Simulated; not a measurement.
# Bands by layer and vacuum level of bilayer ZnGa2S4, part 4 of 5

How far below the vacuum do the levels of bilayer ZnGa2S4 lie, and where along the normal do they sit?

DFT, LDA, plane-wave PAW, default files, scalar-relativistic.

So far, work function, upper face (eV): step 3 (relaxation) 4.11.

### 4. Bands by layer (continued)

Sums over each group's atoms; left-over states aren't shared out by site. Site centres, by row:

```
       group  element  shell  occupied states  centre of occupied part (eV)  centre up to the window's top (eV)
     layer 1        S     3s            1.637                        -13.49                              -11.66
     layer 1        S     3p            4.445                        -5.136                               -4.02
     layer 2       Ga     4s            1.085                        -9.379                              -5.118
     layer 2       Ga     4p             1.68                        -8.076                               -2.92
     layer 2       Ga     3d            9.988                        -16.56                              -16.55
     layer 3        S     3s            1.635                        -12.76                              -11.31
     layer 3        S     3p            4.463                        -4.516                              -3.791
other layers       Ga     4s            3.225                        -8.397                              -4.374
other layers       Ga     4p            5.197                        -7.434                               -4.57
other layers       Ga     3d            29.98                        -15.67                              -15.66
other layers        S     3s            10.31                        -11.84                              -11.16
other layers        S     3p            28.12                         -3.41                              -2.952
other layers       Zn     4s             1.51                        -7.006                              -6.428
other layers       Zn     3d            19.91                         -6.07                              -6.059
```

Window up to 3.5 eV. Shell moments, by row:

```
element  shell  occupied states an atom  centre of occupied part (eV)  rms width of occupied part (eV)  centre up to the window's top (eV)  rms width up to the window's top (eV)
      S     3s                    1.698                        -12.15                            3.127                              -11.25                                  4.617
      S     3p                    4.628                        -3.751                            2.396                              -3.192                                  2.816
     Ga     4s                    1.077                        -8.644                            3.498                              -4.559                                  5.631
     Ga     4p                    1.719                        -7.591                            4.497                               -4.05                                   6.05
     Ga     3d                    9.991                        -15.89                            1.006                              -15.88                                   1.06
     Zn     4s                   0.7549                        -7.006                            3.894                              -6.428                                  4.436
     Zn     3d                    9.954                         -6.07                            1.189                              -6.059                                   1.22
     Zn    4p*                   0.3762                        -3.128                            2.303                              0.5213                                  2.919
```

Recipe: projected DOS times atomic cross section and asymmetry factor (linear light, 0° from the polarisation), occupied states only, Fermi edge at 20 K, a Lorentzian width of 0.2 eV growing by 0.03 eV per eV of binding energy, and a resolution of 0.3 eV. Each atom is damped by exp[−depth/(λ cos θ)], θ = 45° from the normal, λ from the universal curve. Curves are cut 10 eV under the photon energy, above any shell that the free atom's threshold puts out of reach, or at the lower edge of the window: 11.1 eV at 21.2 eV, 18.9 eV at 100 eV, 18.9 eV at 150 eV, 18.9 eV at 1486.7 eV and 18.9 eV at 9251.7 eV. A star in tables and legends marks shells that hold the states left over by the projection (0.6 % of the filled ones), a stand-in for orbitals that the files don't project on. Matrix elements of the solid and inelastic losses aren't modelled, nor non-dipole terms, which matter above 3 keV.

Share of each shell in the spectrum's area (%), by photon energy:

```
shell  21.2 eV  100 eV  150 eV  1486.7 eV  9251.7 eV
 S 3s      0.0     5.7     4.0       16.7       56.0
 S 3p     91.7    14.1    10.1        8.3        3.4
Ga 4s      0.1     0.7     0.5        3.5       21.6
Ga 4p      4.6     0.2     0.2        1.7        2.3
Ga 3d      0.0    71.0    74.9       55.1        9.4
Zn 4s      0.0     0.0     0.0        0.6        4.4
Zn 3d      3.6     8.2    10.2       14.0        2.8
```

Regions along c: top from 26.0 to 32.0 Å, middle from 16.1 to 20.2 Å, bottom from 4.3 to 10.2 Å.

States with weight above 0.08 nearest the zero at K of the zone, within the window kept, -8.0 to 3.8 eV (levels that the program groups as degenerate share a row):

```
E (eV)  weight, total  weight, top  weight, middle  weight, bottom
 -3.00           1.00         0.09            0.35            0.08
 -2.46           1.00         0.00            0.06            0.49
 -2.10           1.00         0.05            0.22            0.06
 -1.53           1.00         0.00            0.15            0.18
 -1.12           1.00         0.01            0.66            0.00
 -0.34           1.00         0.00            0.00            0.94
  1.03           1.00         0.27            0.03            0.00
  1.78           1.00         0.07            0.10            0.04
  1.88           1.00         0.61            0.01            0.01
  2.83           1.00         0.01            0.42            0.02
```

States with weight above 0.08 nearest the zero at Γ of the zone, within the window kept, -8.0 to 3.8 eV (levels that the program groups as degenerate share a row):

```
E (eV)  weight, total  weight, top  weight, middle  weight, bottom
 -1.82           2.00         0.00            0.12            0.01
 -1.45           1.00         0.16            0.33            0.11
 -0.68           1.00         0.25            0.09            0.33
 -0.38           1.00         0.48            0.13            0.13
 -0.23           2.00         0.00            1.75            0.00
  0.34           2.00         0.00            0.00            1.98
  0.37           1.00         0.10            0.31            0.04
  0.91           1.00         0.03            0.30            0.02
  1.30           1.00         0.00            0.11            0.11
  1.81           1.00         0.04            0.03            0.00
```

States with weight above 0.08 nearest the zero at M of the zone, within the window kept, -8.0 to 3.8 eV (levels that the program groups as degenerate share a row):

```
E (eV)  weight, total  weight, top  weight, middle  weight, bottom
 -1.70           1.00         0.00            0.22            0.13
 -1.59           1.00         0.00            0.50            0.08
 -1.22           1.00         0.01            0.62            0.01
 -1.03           1.00         0.00            0.01            0.79
 -0.39           1.00         0.00            0.01            0.86
 -0.07           1.00         0.20            0.04            0.00
  0.24           1.00         0.79            0.00            0.00
  0.67           1.00         0.00            0.06            0.07
  0.99           1.00         0.00            0.62            0.00
  1.84           1.00         0.60            0.03            0.00
```

The largest force component on a free atom is 0.098 eV/Å. The relaxation held a dispersion term that this run leaves out, so the two needn't agree; the term doesn't enter the levels. At the Fermi level the DOS is 1.85 states/eV a cell, and on the broadened curves S 3p holds 59 % of the total there.

### 5. Before relaxation

The unrelaxed cell shows how much of the result comes from relaxation.

Contents of input.yaml:

```yaml
crystal:
  lattice:
    - [3.731118445, 0.0, 0.0]
    - [-1.865559222, 3.231243358, 0.0]
    - [0.0, 0.0, 36.2327285451]
  atoms:
    - { symbol: S, position: [0.0, 0.0, 0.793004825] }
    - { symbol: Ga, position: [0.666666667, 0.333333333, 0.766730065] }
    - { symbol: S, position: [0.666666667, 0.333333333, 0.703894471] }
    - { symbol: Ga, position: [0.333333333, 0.666666667, 0.664091802] }
    - { symbol: S, position: [0.0, 0.0, 0.631868557] }
    - { symbol: Zn, position: [0.0, 0.0, 0.56014999] }
    - { symbol: S, position: [0.333333333, 0.666666667, 0.541067131] }
    - { symbol: S, position: [0.0, 0.0, 0.458932869] }
    - { symbol: Ga, position: [0.333333333, 0.666666667, 0.432658109] }
    - { symbol: S, position: [0.333333333, 0.666666667, 0.369822515] }
    - { symbol: Ga, position: [0.666666667, 0.333333333, 0.330019846] }
    - { symbol: S, position: [0.0, 0.0, 0.297796601] }
    - { symbol: Zn, position: [0.0, 0.0, 0.226078034] }
    - { symbol: S, position: [0.666666667, 0.333333333, 0.206995175] }
kpoints:
  mp_grid: { grid: [12, 12, 1] }
scf:
  occupations: { method: fermi_dirac, width: 0.05 }
  n_extra_bands: 16
hamiltonian:
  xc: lda
  pseudopotentials: { kind: paw }
output:
  forces: true
  write_potential: true
  volumetric_format: []
  dos:
    projected: true
    de: 0.05
    e_range: [-30, 12]
    method: { smearing: { sigma: 0.15, scheme: gaussian } }
  eigenstates:
    kpoints:
      - [0.33333333, 0.33333333, 0.0]
      - [0.3125, 0.3125, 0.0]
      - [0.29166667, 0.29166667, 0.0]
      - [0.27083333, 0.27083333, 0.0]
      - [0.25, 0.25, 0.0]
      - [0.22916667, 0.22916667, 0.0]
      # [... 30 more points ...]
      - [0.375, 0.25, 0.0]
      - [0.35416667, 0.29166667, 0.0]
    e_range: [-8.0, 4.0]
    unfold:
      supercell_matrix: [[1, 0, 0], [0, 1, 0], [0, 0, 1]]
      layers:
        axis: 3
        edges: [0.096598, 0.264688, 0.442306, 0.557694, 0.735311, 0.903401]
efield:
  axis: 3
  dipole_correction: true
```

The run is started by

```
$ dft run input.yaml --threads 8 --pin off --max-ram 20480MiB --backend cpu --events-out ev --progress --plain --runs-dir out
```

Numbers of over 12 decimals in the logs are rounded to 6 here.

The program printed:

```text
[...]
Crystal: 14 atoms, lattice volume = 436.827 Å³
Basis set: ecut = 420 eV, 8605 PW (Γ)
Bands: 78, of which v1, the nominal top of the filled ones, is band 62 counted from 1 (61 counted from 0)
Symmetry: 6 space group operations
[...]
k-points: 19 of 144 (time reversal used)
[...]
SCF iter   1: F=—  HF=-28284.828974 eV  |F-HF|=—  |Δ(HF+E_count)|=         —  Δρ=5.93e-3  dr2=1.89e0  ethr=1.77e-3  p=0.131 e·Å  D=5.45e-2 V/Å  ΔV_dip=-1.97 eV  dr2_dipole=2.30e0  V_vac-E_F(+/−)=4.68/6.65 eV  ⟨swp⟩=7.7  Hψ=6302  notcnv=0  defer=58
[...]
SCF iter  13: F=-28284.672876 eV  HF=-28284.672876 eV  |F-HF|=7.04e-9  |Δ(HF+E_count)|=   3.28e-8  Δρ=1.63e-6  dr2=2.11e-8  ethr=8.06e-11  p=0.193 e·Å  D=7.99e-2 V/Å  ΔV_dip=-2.90 eV  dr2_dipole=3.67e-9  V_vac-E_F(+/−)=4.14/7.04 eV  ⟨swp⟩=21.4  Hψ=13059  notcnv=0
SCF 1 converged in 13 iterations: F = -28284.672876 eV  dr2 = 2.11e-8
[...]
SCF converged after 13 iterations
Free energy (F): -28284.672876 eV
[...]
Internal energy: -28284.657626 eV  (E = F + TS)
E sigma→0 (E₀):  -28284.665251 eV
Entropy (-TS):   -0.015250 eV (-1.089 meV/atom)
Fermi energy:    2.379922 eV
Dipole field:    D = 0.079888 V/Å  (p = 0.192854 e·Å, saw-weighted, corrected)
Work function:   Φ+ = 4.1414 eV   Φ− = 7.0359 eV
[...]
--- Forces (eV/Å), atoms counted from 1 ---
  atom   1  S     -0.00000000     0.00000000    -0.23820591
  atom   2  Ga     0.00000000    -0.00000000    -0.40932546
  atom   3  S     -0.00000000     0.00000000     0.27504852
  atom   4  Ga    -0.00000000     0.00000000    -0.13939787
  atom   5  S      0.00000000    -0.00000000     0.18556301
  atom   6  Zn     0.00000000    -0.00000000    -0.18751312
  atom   7  S     -0.00000000     0.00000000     0.39678003
  atom   8  S      0.00000000    -0.00000000    -0.24797594
  atom   9  Ga    -0.00000000     0.00000000    -0.15165945
  atom  10  S      0.00000000    -0.00000000     0.04254048
  atom  11  Ga    -0.00000000    -0.00000000    -0.03640999
  atom  12  S     -0.00000000     0.00000000     0.22713771
  atom  13  Zn    -0.00000000     0.00000000    -0.20942968
  atom  14  S      0.00000000    -0.00000000     0.49213126
  max |Σ_I F_I| component: 7.16e-4 eV/Å
--- Band table (eV; the first three rows and the last of 19) ---
  k-point 0: bands = [... 58 lower, 1.9349, 2.3647, 2.3647, 2.5927, 2.6780, 2.6780, 3.1489, 3.4573, ... 12 higher]
  k-point 1: bands = [... 58 lower, 1.9183, 2.2206, 2.2533, 2.3173, 2.5669, 2.9725, 3.3840, 3.7386, ... 12 higher]
  k-point 2: bands = [... 58 lower, 1.3417, 1.5866, 1.9700, 2.2845, 2.8653, 3.4443, 3.5652, 3.9964, ... 12 higher]
  k-point 18: bands = [... 58 lower, 0.1567, 0.5389, 1.3372, 1.8849, 3.3065, 3.7244, 3.9036, 4.5248, ... 12 higher]
```

The job ended after 40 s (8 threads of Arm Neoverse V2, shared host; peak memory 2.4 GiB; 5.2 min of CPU time).

This step gave:

- free energy: -28284.6729 eV
- energy at zero smearing: -28284.6653 eV
- smearing term TS: 0.01525 eV
- Fermi energy: 2.380 eV
- share of occupied states in no projected shell: 0.006 of the occupied states in the window
- DOS at the Fermi level: 1.848 states/eV/cell
- work function, upper face: 4.144 eV
- work function, lower face: 7.034 eV

A(k,E), total over k along the path and E. Zero: Fermi level.

Ten even steps from '0' (0.2 eV⁻¹) to '9' (13.9 eV⁻¹), each cell a mean:
```
222211112345654321111122211122
111122222233233221000000001111
000000111111121111111111111000
111111111000000000001100011111
222222222211001121110000001222
111111111121211112221111122111
000000000122332111112222210000
000000000234334211000111000000
111111132210001222332111111111
111111212211112221122333311111
111111023223543234221111232111
122333443235564310222222212321
222233311254334443211111121222
332321223533333434443322112333
333222233322112332234333332233
232223332110000112223332221122
221233311111111121222344444222
455432121111111111112233455655
999988776666666667777888888999
443445666666666666765444444444
000111011111111111011000000000
111111111111111111111111111111
```
Columns: k along the path (Å⁻¹) from 0 to 2.66; rows upwards: E (eV) from -7.7 to 3.7.

Peaks of A(k,E) at the labelled points: for each region the eleven nearest the zero at most, each over 6 % of that point's highest, and the highest may be left out; weight and spread sum the levels within three half widths or 0.3 eV, so near peaks share levels. Peaks of the spectral function, the first 40 of 122 rows:

```
point  weight on  E (eV)  A (1/eV)  weight near the peak  rms spread of levels (eV)
    K      total   -2.92     7.119                     3                      0.126
    K      total   -2.58     6.824                     1                          0
    K      total   -2.22     6.713                     1                          0
    K      total   -1.84     6.611                     1                          0
    K      total   -1.04     6.491                     1                          0
    K      total    -0.5     6.422                     1                          0
    K      total    0.92     6.439                     1                          0
    K      total    1.34     6.905                     2                       0.09
    K      total    1.52      6.93                     2                       0.09
    K      total    2.14     6.436                     1                          0
    K      total    3.04     6.525                     1                          0
    K        top   -5.74      1.27                 0.205                      0.014
    K        top    -4.6     1.204                 0.185                          0
    K        top   -4.28     0.484                 0.114                      0.094
    K        top    -4.1     0.514                 0.758                      0.142
    K        top   -3.82     4.136                 0.849                      0.118
    K        top   -3.58     1.141                 0.795                       0.09
    K        top   -2.22     0.449                 0.069                          0
    K        top    0.92     1.671                 0.262                          0
    K        top    1.52     4.251                 0.672                      0.014
    K        top    3.04     3.835                   0.6                          0
    K        top    3.58     1.646                 0.255                      0.007
    K     middle   -3.92     0.569                 0.221                      0.121
    K     middle   -3.82     0.822                 0.384                      0.191
    K     middle   -3.58     1.153                 0.265                      0.112
    K     middle   -3.16     3.153                 1.053                      0.121
    K     middle   -2.92     3.584                 1.053                      0.121
    K     middle   -2.22     0.857                 0.127                          0
    K     middle   -1.84     0.641                 0.093                          0
    K     middle   -1.04     3.961                 0.622                          0
    K     middle    1.34      0.58                 0.093                      0.038
    K     middle    2.14     2.341                  0.37                          0
    K     middle    3.52     2.036                 0.397                      0.032
    K     bottom   -6.14     7.789                 3.882                      0.101
    K     bottom   -6.02     9.088                 3.888                      0.102
    K     bottom   -5.92     10.98                 3.913                      0.104
    K     bottom   -5.42     6.584                 1.038                      0.046
    K     bottom      -5     2.495                 0.365                          0
    K     bottom    -4.1     3.242                 0.557                      0.077
    K     bottom   -3.22     2.046                 0.371                      0.026
```

The planar mean, electrostatic potential oscillates, so the rows of the table below give means over windows of 1 Å about each position, cut where the curve ends. Its maxima inside the range that stand out by 2 % of the span (Å: eV): 2.7: 7.04, 9.5: 4.15, 12.7: -3.68, 14.5: 2.02, 18.2: 5.11, 21.6: 3.81, 24.8: -4.03, 26.5: 1.60. Its minima: 7.9: -9.58, 11.2: -6.82, 13.3: -4.97, 16.3: -9.68, 20.0: -9.84, 23.3: -7.09, 25.3: -5.34, 28.3: -10.2.

From the Fermi level. The planar mean, electrostatic potential by z; means over each step:

```
z (Å)  planar mean, electrostatic potential (eV)
    0                                       5.79
    1                                       6.39
    2                                       7.00
    3                                       7.04
    4                                       7.04
    5                                       7.01
    6                                       6.43
    7                                     -0.747
    8                                      -7.66
    9                                       1.45
   10                                       1.10
   11                                      -5.95
   12                                      -4.85
   13                                      -4.41
   14                                      -1.08
   15                                      -1.48
   16                                      -7.91
   17                                      -3.80
   18                                       4.43
   19                                    -0.0484
   20                                      -8.10
   21                                      0.189
   22                                       1.58
   23                                      -6.00
   24                                      -5.42
   25                                      -4.70
   26                                      -2.16
   27                                      -1.26
   28                                      -8.04
   29                                      -5.63
   30                                       2.91
   31                                       4.08
   32                                       4.14
   33                                       4.14
   34                                       4.15
   35                                       4.60
   36                                       5.24
```

Levels are drawn here with a half width of 0.05 eV, so heights of A(k,E) don't compare between steps with other widths.

Side by side:

```
                               quantity  this run  base run  difference
         work function, upper face (eV)    4.1438    4.1143      0.0295
         work function, lower face (eV)    7.0343    7.1351      -0.101
DOS at the Fermi level (states/eV/cell)     1.848    1.8531    -0.00510
```

One result that differs is the work function, lower face, 7.03 eV against 7.14 eV.

(Continued in part 5 of 5.)

[Logs are printed without paths, hosts, clocks, repeated set-up lines and the standing remarks that a program may print on its own settings, such as how far it seeks lower states.]

[Hosts, paths, dates, database ids (printed as entryN), source tags and the programs' standing remarks are cut or masked in the printed files.]

[Maps of the electrostatic potential energy from the program leave out the sawtooth potential of an applied field or a dipole correction, so their vacuum need not be flat; work functions include it.]
